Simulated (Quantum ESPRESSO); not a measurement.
# The valence band of BaZrO3 as photoemission sees it, part 6 of 18

Aim: the valence spectrum of BaZrO3 from He I to hard X-rays, and which orbitals make each feature.

Quantum ESPRESSO 7.5; DFT, PBE, plane waves, ultrasoft GBRV pseudopotentials, scalar-relativistic (the session's first sound run).

So far. Step 5 (The base run: bands): On this path the gap is indirect, 3.23 eV, with the valence top at R and the conduction bottom at Γ. The least direct gap is 3.44 eV. Step 6 (With spin–orbit coupling: self-consistent run): The run ends at a pressure of 4.29 GPa.

### 7. With spin–orbit coupling: levels for the DOS

Level of this step: DFT, PBE, plane waves, norm-conserving PseudoDojo pseudopotentials, with spin-orbit coupling (Quantum ESPRESSO).

The levels for the density of states are solved on the fixed potential, without another SCF cycle.

nscf.in reads:

```
&control
  calculation = 'nscf'
  prefix = 'pes'
  outdir = './tmp'
  pseudo_dir = './pp'
  verbosity = 'high'
/
&system
  ibrav = 0
  nat = 5
  ntyp = 3
  ecutwfc = 84.0
  ecutrho = 336.0
  occupations = 'smearing'
  nbnd = 68
  smearing = 'fd'
  degauss = 0.00147
  noncolin = .true.
  lspinorb = .true.
/
&electrons
  conv_thr = 3e-08
  mixing_beta = 0.5
  electron_maxstep = 120
  diago_full_acc = .true.
/
ATOMIC_SPECIES
Ba 137.3270 Ba.upf
Zr 91.2240 Zr.upf
O 15.9990 O.upf
CELL_PARAMETERS angstrom
 4.191340000 0.000000000 0.000000000
 0.000000000 4.191340000 0.000000000
 0.000000000 0.000000000 4.191340000
ATOMIC_POSITIONS crystal
Ba 0.000000000 0.000000000 0.000000000
Zr 0.500000000 0.500000000 0.500000000
O 0.500000000 0.500000000 0.000000000
O 0.500000000 0.000000000 0.500000000
O 0.000000000 0.500000000 0.500000000
K_POINTS automatic
10 10 10 0 0 0
```

Run with:

```
> OMP_NUM_THREADS=1 mpirun -n 4 pw.x -nk 4 -in nscf.in > nscf.out
```

Output:

```text
[banner, memory and clock lines left out]
Program PWSCF v.7.5 starts

          URL

     Atomic positions and unit cell read from directory:
     ./tmp/pes.save/

     Message from routine setup:
     using ibrav=0 with symmetry is DISCOURAGED, use correct ibrav instead

     G-vector sticks info

     bravais-lattice index     =            0
     lattice parameter (alat)  =       7.9205  a.u.
     unit-cell volume          =     496.8843 (a.u.)^3
     number of atoms/cell      =            5
     number of atomic types    =            3
     number of electrons       =        40.00
     number of Kohn-Sham states=           68
     kinetic-energy cutoff     =      84.0000  Ry
     charge density cutoff     =     336.0000  Ry
     Exchange-correlation= PBE
                           (   1   4   3   4   0   0   0)
     Non magnetic calculation with spin-orbit

     celldm(1)=   7.920485  celldm(2)=   0.000000  celldm(3)=   0.000000
     celldm(4)=   0.000000  celldm(5)=   0.000000  celldm(6)=   0.000000

     crystal axes: (cart. coord. in units of alat)
               a(1) = (   1.000000   0.000000   0.000000 )
               a(2) = (   0.000000   1.000000   0.000000 )
               a(3) = (   0.000000   0.000000   1.000000 )

     reciprocal axes: (cart. coord. in units 2 pi/alat)
               b(1) = (  1.000000  0.000000  0.000000 )
               b(2) = (  0.000000  1.000000  0.000000 )
               b(3) = (  0.000000  0.000000  1.000000 )

     PseudoPot. # 1 for Ba read from file:
     ./pp/Ba.upf
     Pseudo is Norm-conserving + core correction, Zval = 10.0
     Generated using ONCVPSP code by D. R. Hamann
     Using radial grid of 1958 points, 10 beta functions with:
                l(1) =   0
                l(2) =   0
                l(3) =   1
                l(4) =   1
                l(5) =   1
                l(6) =   1
                l(7) =   2
                l(8) =   2
                l(9) =   2
               l(10) =   2

     PseudoPot. # 2 for Zr read from file:
     ./pp/Zr.upf
     Pseudo is Norm-conserving + core correction, Zval = 12.0
     Generated using ONCVPSP code by D. R. Hamann
     Using radial grid of 1622 points, 10 beta functions with:
                l(1) =   0
                l(2) =   0
                l(3) =   1
                l(4) =   1
                l(5) =   1
                l(6) =   1
[...]
PseudoPot. # 3 for O  read from file:
     ./pp/O.upf
     Pseudo is Norm-conserving + core correction, Zval =  6.0
     Generated using ONCVPSP code by D. R. Hamann
     Using radial grid of  936 points,  8 beta functions with:
                l(1) =   0
                l(2) =   0
                l(3) =   1
                l(4) =   1
                l(5) =   1
                l(6) =   1
                l(7) =   2
                l(8) =   2

     atomic species   valence    mass     pseudopotential
     Ba               10.00   137.32700     Ba( 1.00)
     Zr               12.00    91.22400     Zr( 1.00)
     O                 6.00    15.99900     O ( 1.00)

     48 Sym. Ops., with inversion, found

                                    s                        frac. trans.

      isym =  1     identity

 cryst.   s( 1) = (     1          0          0      )
                  (     0          1          0      )
                  (     0          0          1      )

 cart.    s( 1) = (  1.0000000  0.0000000  0.0000000 )
                  (  0.0000000  1.0000000  0.0000000 )
                  (  0.0000000  0.0000000  1.0000000 )

      isym =  2     180 deg rotation - cart. axis [0,0,1]

 cryst.   s( 2) = (    -1          0          0      )
                  (     0         -1          0      )
                  (     0          0          1      )

 cart.    s( 2) = ( -1.0000000  0.0000000  0.0000000 )
                  (  0.0000000 -1.0000000  0.0000000 )
                  (  0.0000000  0.0000000  1.0000000 )

      isym =  3     180 deg rotation - cart. axis [0,1,0]

 cryst.   s( 3) = (    -1          0          0      )
                  (     0          1          0      )
                  (     0          0         -1      )

 cart.    s( 3) = ( -1.0000000  0.0000000  0.0000000 )
                  (  0.0000000  1.0000000  0.0000000 )
                  (  0.0000000  0.0000000 -1.0000000 )

      isym =  4     180 deg rotation - cart. axis [1,0,0]

 cryst.   s( 4) = (     1          0          0      )
                  (     0         -1          0      )
                  (     0          0         -1      )

 cart.    s( 4) = (  1.0000000  0.0000000  0.0000000 )
                  (  0.0000000 -1.0000000  0.0000000 )
                  (  0.0000000  0.0000000 -1.0000000 )

      isym =  5     180 deg rotation - cart. axis [1,1,0]

 cryst.   s( 5) = (     0          1          0      )
[...]
cart.    s( 5) = (  0.0000000  1.0000000  0.0000000 )
[...]
isym =  6     180 deg rotation - cart. axis [1,-1,0]

 cryst.   s( 6) = (     0         -1          0      )
[...]
cart.    s( 6) = (  0.0000000 -1.0000000  0.0000000 )
[...]
isym =  7      90 deg rotation - cart. axis [0,0,-1]

 cryst.   s( 7) = (     0         -1          0      )
[...]
cart.    s( 7) = (  0.0000000  1.0000000  0.0000000 )
[...]
isym =  8      90 deg rotation - cart. axis [0,0,1]

 cryst.   s( 8) = (     0          1          0      )
[...]
cart.    s( 8) = (  0.0000000 -1.0000000  0.0000000 )
[...]
isym =  9     180 deg rotation - cart. axis [1,0,1]

 cryst.   s( 9) = (     0          0          1      )
[...]
cart.    s( 9) = (  0.0000000  0.0000000  1.0000000 )
[...]
isym = 10     180 deg rotation - cart. axis [-1,0,1]

 cryst.   s(10) = (     0          0         -1      )
[...]
cart.    s(10) = (  0.0000000  0.0000000 -1.0000000 )
[...]
isym = 11      90 deg rotation - cart. axis [0,1,0]

 cryst.   s(11) = (     0          0         -1      )
[...]
cart.    s(11) = (  0.0000000  0.0000000  1.0000000 )
[...]
isym = 12      90 deg rotation - cart. axis [0,-1,0]

 cryst.   s(12) = (     0          0          1      )
[...]
cart.    s(12) = (  0.0000000  0.0000000 -1.0000000 )
[...]
isym = 13     180 deg rotation - cart. axis [0,1,1]

 cryst.   s(13) = (    -1          0          0      )
[...]
k = 0.0000 0.0000 0.0000 (  6451 PWs)   bands (ev):

   -37.0410 -37.0410 -16.3928 -16.3928 -15.3007 -15.3007 -14.6738 -14.6738
   -14.6738 -14.6738  -6.3628  -6.3628  -6.0836  -6.0836  -6.0836  -6.0836
    -1.8444  -1.8444   0.1515   0.1515   0.1515   0.1515   8.2985   8.2985
     8.5974   8.5974   8.5974   8.5974   8.9482   8.9482   8.9482   8.9482
     8.9631   8.9631   9.6437   9.6437   9.7689   9.7689   9.7689   9.7689
    13.1299  13.1299  13.1299  13.1299  13.2091  13.2091  14.6486  14.6486
    14.6486  14.6486  15.8958  15.8958  17.4084  17.4084  17.4084  17.4084
    18.4406  18.4406  18.4406  18.4406  18.5808  18.5808  24.8619  24.8619
    25.2105  25.2105  25.2105  25.2105

     occupation numbers
     1.0000   1.0000   1.0000   1.0000   1.0000   1.0000   1.0000   1.0000
     1.0000   1.0000   1.0000   1.0000   1.0000   1.0000   1.0000   1.0000
     1.0000   1.0000   1.0000   1.0000   1.0000   1.0000   1.0000   1.0000
     1.0000   1.0000   1.0000   1.0000   1.0000   1.0000   1.0000   1.0000
     1.0000   1.0000   1.0000   1.0000   1.0000   1.0000   1.0000   1.0000
     0.0000   0.0000   0.0000   0.0000   0.0000   0.0000   0.0000   0.0000
     0.0000   0.0000   0.0000   0.0000   0.0000   0.0000   0.0000   0.0000
     0.0000   0.0000   0.0000   0.0000   0.0000   0.0000   0.0000   0.0000
     0.0000   0.0000   0.0000   0.0000

          k = 0.0000 0.0000 0.1000 (  6483 PWs)   bands (ev):

[...]
25.0632  25.0632  25.2915  25.2915

     occupation numbers
[...]
0.0000   0.0000   0.0000   0.0000

          k = 0.0000 0.0000 0.2000 (  6475 PWs)   bands (ev):

[...]
25.2828  25.2828  25.5502  25.5502

     occupation numbers
[...]
0.0000   0.0000   0.0000   0.0000

          k = 0.0000 0.0000 0.3000 (  6475 PWs)   bands (ev):

[...]
24.8665  24.8665  25.7673  25.7673

     occupation numbers
[...]
0.0000   0.0000   0.0000   0.0000

          k = 0.0000 0.0000 0.4000 (  6479 PWs)   bands (ev):

[...]
23.0516  23.0516  25.9414  25.9414

     occupation numbers
[...]
0.0000   0.0000   0.0000   0.0000

          k = 0.0000 0.0000-0.5000 (  6480 PWs)   bands (ev):

[...]
22.7011  22.7011  25.7130  25.7130

     occupation numbers
[...]
0.0000   0.0000   0.0000   0.0000

          k = 0.0000 0.1000 0.1000 (  6479 PWs)   bands (ev):

[...]
24.8664  24.8664  25.2030  25.2030

     occupation numbers
[...]
0.0000   0.0000   0.0000   0.0000

          k = 0.0000 0.1000 0.2000 (  6477 PWs)   bands (ev):

[...]
24.9555  24.9555  25.2720  25.2720

     occupation numbers
[...]
0.0000   0.0000   0.0000   0.0000

          k = 0.0000 0.1000 0.3000 (  6468 PWs)   bands (ev):

[...]
occupation numbers
[...]
k = 0.0000 0.1000 0.4000 (  6467 PWs)   bands (ev):

[...]
occupation numbers
[...]
k = 0.0000 0.1000-0.5000 (  6458 PWs)   bands (ev):

[...]
occupation numbers
[...]
k = 0.0000 0.2000 0.2000 (  6472 PWs)   bands (ev):

[...]
occupation numbers
[...]
k = 0.0000 0.2000 0.3000 (  6471 PWs)   bands (ev):

[...]
occupation numbers
[...]
k = 0.0000 0.2000 0.4000 (  6460 PWs)   bands (ev):

[...]
occupation numbers
[...]
k = 0.0000 0.2000-0.5000 (  6458 PWs)   bands (ev):

[...]
occupation numbers
[...]
k = 0.0000 0.3000 0.3000 (  6466 PWs)   bands (ev):

[...]
occupation numbers
[...]
k = 0.0000 0.3000 0.4000 (  6451 PWs)   bands (ev):

[...]
k = 0.0000 0.3000-0.5000 (  6450 PWs)   bands (ev):

[...]
k = 0.0000 0.4000 0.4000 (  6432 PWs)   bands (ev):

[...]
k = 0.0000 0.4000-0.5000 (  6440 PWs)   bands (ev):

[...]
k = 0.0000-0.5000-0.5000 (  6416 PWs)   bands (ev):

[...]
k = 0.1000 0.1000 0.1000 (  6475 PWs)   bands (ev):

[...]
k = 0.1000 0.1000-0.5000 (  6482 PWs)   bands (ev):

[...]
k = 0.1000 0.2000-0.5000 (  6456 PWs)   bands (ev):

[...]
k = 0.1000 0.3000-0.5000 (  6444 PWs)   bands (ev):

[...]
k = 0.1000 0.4000-0.5000 (  6440 PWs)   bands (ev):

[...]
k = 0.1000-0.5000-0.5000 (  6440 PWs)   bands (ev):

[...]
k = 0.2000 0.2000 0.4000 (  6459 PWs)   bands (ev):

[...]
k = 0.2000 0.2000-0.5000 (  6444 PWs)   bands (ev):

[...]
k = 0.2000 0.3000 0.3000 (  6465 PWs)   bands (ev):

[...]
k = 0.2000 0.3000 0.4000 (  6448 PWs)   bands (ev):

[...]
k = 0.2000 0.3000-0.5000 (  6452 PWs)   bands (ev):

[...]
k = 0.2000 0.4000 0.4000 (  6453 PWs)   bands (ev):

[...]
k = 0.2000 0.4000-0.5000 (  6448 PWs)   bands (ev):

[...]
k = 0.2000-0.5000-0.5000 (  6448 PWs)   bands (ev):

[...]
k = 0.3000 0.3000 0.3000 (  6475 PWs)   bands (ev):

[...]
k = 0.3000 0.3000 0.4000 (  6449 PWs)   bands (ev):

[...]
k = 0.3000 0.3000-0.5000 (  6436 PWs)   bands (ev):

[...]
occupation numbers
[...]
k = 0.3000 0.4000 0.4000 (  6455 PWs)   bands (ev):

[...]
occupation numbers
[...]
k = 0.3000 0.4000-0.5000 (  6450 PWs)   bands (ev):

[...]
occupation numbers
[...]
k = 0.3000-0.5000-0.5000 (  6464 PWs)   bands (ev):

[...]
occupation numbers
[...]
k = 0.4000 0.4000 0.4000 (  6455 PWs)   bands (ev):

[...]
23.6093  23.6093  23.7603  23.7603

     occupation numbers
[...]
0.0000   0.0000   0.0000   0.0000

          k = 0.4000 0.4000-0.5000 (  6462 PWs)   bands (ev):

[...]
23.6269  23.6269  23.6833  23.6833

     occupation numbers
[...]
0.0000   0.0000   0.0000   0.0000

          k = 0.4000-0.5000-0.5000 (  6472 PWs)   bands (ev):

[...]
23.2964  23.2964  23.7510  23.7510

     occupation numbers
[...]
0.0000   0.0000   0.0000   0.0000

          k =-0.5000-0.5000-0.5000 (  6488 PWs)   bands (ev):

[...]
23.4914  23.4914  23.4914  23.4914

     occupation numbers
     1.0000   1.0000   1.0000   1.0000   1.0000   1.0000   1.0000   1.0000
     1.0000   1.0000   1.0000   1.0000   1.0000   1.0000   1.0000   1.0000
     1.0000   1.0000   1.0000   1.0000   1.0000   1.0000   1.0000   1.0000
     1.0000   1.0000   1.0000   1.0000   1.0000   1.0000   1.0000   1.0000
     1.0000   1.0000   1.0000   1.0000   1.0000   1.0000   1.0000   1.0000
     0.0000   0.0000   0.0000   0.0000   0.0000   0.0000   0.0000   0.0000
     0.0000   0.0000   0.0000   0.0000   0.0000   0.0000   0.0000   0.0000
     0.0000   0.0000   0.0000   0.0000   0.0000   0.0000   0.0000   0.0000
     0.0000   0.0000   0.0000   0.0000

     the Fermi energy is    12.2855 ev
     (compare with:    12.2910 eV, computed in scf)

     XML data file, pseudopotentials, collected wavefunctions

                                        0.00s GPU  (     547 calls)
```

The job ended after 2.2 min (4 MPI ranks of Intel Xeon at 2.80GHz (Skylake/Cascade Lake), shared host; 8.6 min of CPU time).

[end of part 6 of 18]

[Logs are printed without paths, hosts, clocks, repeated set-up lines and the standing remarks that a program may print on its own settings, such as how far it seeks lower states.]

[Hosts, paths, dates, database ids (printed as entryN), source tags and the programs' standing remarks are cut or masked in the printed files.]

[Maps of the electrostatic potential energy from the unnamed code leave out the sawtooth potential of an applied field or a dipole correction, so their vacuum need not be flat; work functions include it.]

[Peak lists hold at most the 14 tallest peaks of each spectrum; further lines can be left out.]
